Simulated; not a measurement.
# GdCd2: parallel and opposed starts

A self-consistent run ends on one state, which hangs on the start. Several orders of GdCd2 are therefore started and their energies compared.

Method: PBE with U = 6 eV on Gd f; plane-wave spin-polarised DFT, collinear, default PAW files, self-consistent single point.

Most raw output is cut from this account.

In doubt: warnings of the run leave room for a lower electronic state (steps 3, 4, 5), so energies may not be the lowest and differences between runs may mislead.

### 1. Starting point

It takes space group P6/mmm (No. 191, hexagonal). Conventional cell: a = 4.965 Å, b = 4.965 Å, c = 3.481 Å, α = 90.00°, β = 90.00°, γ = 120.00°. Gd has 12 Cd at 3.35 Å and 2 Gd at 3.48 Å nearest. Cd has 3 Cd at 2.87 Å and 6 Gd at 3.35 Å nearest. Farther neighbours are not listed.

Coordinates:

```cif
data_structure
_symmetry_space_group_name_H-M 'P6/mmm'
_symmetry_Int_Tables_number 191
_cell_length_a 4.9646
_cell_length_b 4.9646
_cell_length_c 3.4808
_cell_angle_alpha 90.000
_cell_angle_beta 90.000
_cell_angle_gamma 120.000
_cell_volume 74.30
loop_
_atom_site_label
_atom_site_type_symbol
_atom_site_symmetry_multiplicity
_atom_site_Wyckoff_symbol
_atom_site_fract_x
_atom_site_fract_y
_atom_site_fract_z
_atom_site_occupancy
Gd1 Gd 1 a 0.00000 0.00000 0.00000 1
Cd1 Cd 2 d 0.66667 0.33333 0.50000 1
```

### 2. Run 1 (ferro +)

A self-consistent run from these starting moments shows which magnetic state they lead to.

All moments start parallel, the simplest order.

Input file input.yaml:

```yaml
crystal:
  lattice:
    - [4.9646396048, 0.0, 0.0]
    - [-2.4823198024, 4.2995040184, 0.0]
    - [0.0, 0.0, 3.4808024]
  atoms:
    - { symbol: Gd, position: [0.0, 0.0, 0.0], spin: 7.0 }
    - { symbol: Cd, position: [0.66666667, 0.33333333, 0.5] }
    - { symbol: Cd, position: [0.33333333, 0.66666667, 0.5] }
magnetization:
  spin_polarized: true
kpoints:
  mp_grid: { grid: [9, 9, 11] }
hamiltonian:
  xc: pbe
  hubbard: { sites: [{ species: Gd, l: f, u_eff: 6.0 }] }
scf:
  occupations: { method: fermi_dirac, width: 0.05 }
checkpoint:
  write: ground.run
  compress: false
  write_wavefunctions: false
  write_every: 100000
```

Run with:

```bash
$ dft run input.yaml --threads 4 --pin off --max-ram 8192MiB --backend cpu --events-out ev --progress --plain --runs-dir out
```

Run time: 8.6 s. Hardware: 4 threads of Arm Neoverse V2, shared host; peak memory 0.67 GiB; 31 s of CPU time.

Site moment by atom:

```
atom  site moment (μB)
 Gd1              7.34
 Cd2              0.01
 Cd3              0.01
```

The run ends ferromagnetic, with moments up to 7.34 μB.

### 3. Start 2: antiferro q=(0,0,1/2) +−

Wavevectors q are in fractions of the reciprocal vectors of the first cell as typed.

Now an order with opposed moments, at the same cutoff and smearing.

This order needs a doubled cell of 6 atoms.

input.yaml, the sections that differ from step 2:

```yaml
crystal:
  lattice:
    - [4.9646396048, 0.0, 0.0]
    - [-2.4823198024, 4.2995040184, 0.0]
    - [0.0, 0.0, 6.9616048]
  atoms:
    - { symbol: Gd, position: [0.0, 0.0, 0.0], spin: 7.0 }
    - { symbol: Gd, position: [0.0, 0.0, 0.5], spin: -7.0 }
    - { symbol: Cd, position: [0.66666667, 0.33333333, 0.25] }
    - { symbol: Cd, position: [0.66666667, 0.33333333, 0.75] }
    - { symbol: Cd, position: [0.33333333, 0.66666667, 0.25] }
    - { symbol: Cd, position: [0.33333333, 0.66666667, 0.75] }
kpoints:
  mp_grid: { grid: [9, 9, 6] }
# magnetization, hamiltonian, scf, checkpoint: as in step 2
```

Wall time 17 s (4 threads); peak memory 1.2 GiB; 65 s of CPU time.

Site moment by atom:

```csv
atom,site moment (μB)
Gd1,7.19
Gd2,-7.19
Cd3,0.00
Cd4,0.00
Cd5,0.00
Cd6,0.00
```

The run ends antiferromagnetic, with moments up to 7.19 μB, 17.1 meV an atom above the first run in free energy.

### 4. Run 3 (antiferro q=(0,1/2,0) +−)

The density is converged from the given moments; the state reached depends on that start.

The cell is doubled to 6 atoms to hold this order.

This run holds the same structure in another cell (b 4.965 → 9.929 Å, c 6.962 → 3.481 Å).

input.yaml, the sections that differ from step 3:

```yaml
crystal:
  lattice:
    - [4.9646396048, 0.0, 0.0]
    - [-4.9646396048, 8.5990080368, 0.0]
    - [0.0, 0.0, 3.4808024]
  atoms:
    - { symbol: Gd, position: [0.0, 0.0, 0.0], spin: 7.0 }
    - { symbol: Gd, position: [0.0, 0.5, 0.0], spin: -7.0 }
    - { symbol: Cd, position: [0.66666667, 0.166666665, 0.5] }
    - { symbol: Cd, position: [0.66666667, 0.666666665, 0.5] }
    - { symbol: Cd, position: [0.33333333, 0.333333335, 0.5] }
    - { symbol: Cd, position: [0.33333333, 0.833333335, 0.5] }
kpoints:
  mp_grid: { grid: [9, 9, 11] }
# magnetization, hamiltonian, scf, checkpoint: as in step 3
```

It took 52 s on 4 threads; peak memory 2.6 GiB.

Site moment by atom:

```
atom  site moment (μB)
 Gd1              7.33
 Gd2             -7.33
 Cd3              0.00
 Cd4              0.00
 Cd5              0.00
 Cd6              0.00
```

The run ends antiferromagnetic, with moments up to 7.33 μB, 4.52 meV an atom above the first run in free energy.

### 5. Run 4 (antiferro q=(0,1/2,1/2) +−)

This order needs a doubled cell of 6 atoms.

This run holds the same structure in another cell (c 3.481 → 6.063 Å, α 90.0 → 35.0°, β 90.0 → 114.2°).

input.yaml, the sections that differ from step 4:

```yaml
crystal:
  lattice:
    - [4.9646396048, 0.0, 0.0]
    - [-4.9646396048, 8.5990080368, 0.0]
    - [-2.4823198024, 4.2995040184, 3.4808024]
  atoms:
    - { symbol: Gd, position: [0.0, 0.0, 0.0], spin: 7.0 }
    - { symbol: Gd, position: [0.0, 0.5, 0.0], spin: -7.0 }
    - { symbol: Cd, position: [0.66666667, 0.916666665, 0.5] }
    - { symbol: Cd, position: [0.66666667, 0.416666665, 0.5] }
    - { symbol: Cd, position: [0.33333333, 0.083333335, 0.5] }
    - { symbol: Cd, position: [0.33333333, 0.583333335, 0.5] }
kpoints:
  mp_grid: { grid: [11, 11, 11] }
# magnetization, hamiltonian, scf, checkpoint: as in step 4
```

It took 72 s on 4 threads; peak memory 3.5 GiB; 4.7 min of CPU time.

The run ends antiferromagnetic, with moments up to 7.22 μB, 14.8 meV an atom above the first run in free energy.

### 6. The states side by side

Lowest of the starts tried; no proof of the ground state. Ranking, by row:

```csv
typed order,final state,order kept,energy over the lowest (meV an atom),energy (meV a magnetic atom),largest moment (μB),net moment (μB a cell),atoms
ferro +,ferromagnetic,yes,0,0,7.342,7.717,3
"antiferro q=(0,1/2,0) +-",antiferromagnetic,yes,4.519,13.56,7.326,0,6
"antiferro q=(0,1/2,1/2) +-",antiferromagnetic,yes,14.77,44.32,7.219,0,6
"antiferro q=(0,0,1/2) +-",antiferromagnetic,yes,17.13,51.39,7.194,0,6
```

### 7. Do the couplings give these energies?

Couplings from a run on the lowest state (constrained moments), for some of the shells:

```csv
pair,distance (Å),mean J (meV),range within the shell (meV)
Gd–Gd,3.48,8.24,0
Gd–Gd,4.96,0.496,0
Gd–Gd,6.06,0.582,0
Gd–Gd,6.96,-0.688,0
Gd–Gd,8.55,0.149,0
Gd–Gd,8.60,-0.389,0
Gd–Gd,9.28,0.0780,0
Gd–Gd,9.93,-0.239,0
```

With E = −Σ J e·e over ordered pairs, summed pair by pair out to 11.06 Å, the orders cost (meV a magnetic atom):

```csv
typed order,self-consistent,from the couplings
ferro +,0.0,0.0
"antiferro q=(0,1/2,0) +-",13.6,14.2
"antiferro q=(0,1/2,1/2) +-",44.3,36.9
"antiferro q=(0,0,1/2) +-",51.4,43.9
```

### 8. Results

| Quantity | Value |
| --- | --- |
| lowest state found | ferromagnetic (typed ferro +) |
| largest site moment in that state | 7.34 μB |
| net moment a cell in that state | 7.72 μB |
| next state | antiferromagnetic, 13.6 meV a magnetic atom higher |

**Reading.** Of the runs that finished, the ferromagnetic state from the start «ferro +» lies lowest, with moments up to 7.34 μB, 14 meV a magnetic atom below the next, an antiferromagnetic state. The moments on Gd change by no more than 3 % between the orders, so they keep their size. A coupling run on the lowest state with moments reads a negative rotation (-0.27 meV a cell at q = (0.00, 0.11, 0.00) of its cell, a point of a coarse mesh), so another order, collinear or not, may lie lower; for orders in the ranking the self-consistent energies outweigh this reading. The couplings rank the orders as the self-consistent runs do; the largest miss is 7.50 meV, on an order at 51.4 meV.

Caveats: The k meshes of the cells are not all equivalent, which blurs small differences. Only free energies at a smearing of 0.05 eV are compared; with states at the Fermi level the differences shift at zero width. Only the starts of this study were tried, which is no proof of the ground state: further patterns and wavevectors are not in the ranking. The cell is a computed entry of a database, at its computed volume; whether it is the phase that this substance takes at low temperature was not checked, so the results belong to this structure alone. The 4f shell is half filled, so it carries no orbital moment to first order.

[Logs and program files are shortened in this print: banners, set-up blocks, solver, clock and traceback lines can be left out without a mark of their own.]

[Logs are printed without paths, hosts, clocks, repeated set-up lines and the standing remarks that a program may print on its own settings, such as how far it seeks lower states.]

[Hosts, paths, dates, database ids (printed as entryN), source tags and the programs' standing remarks are cut or masked in the printed files.]

[Where a cell is said to come from a database of computed structures, the database is the Materials Project.]
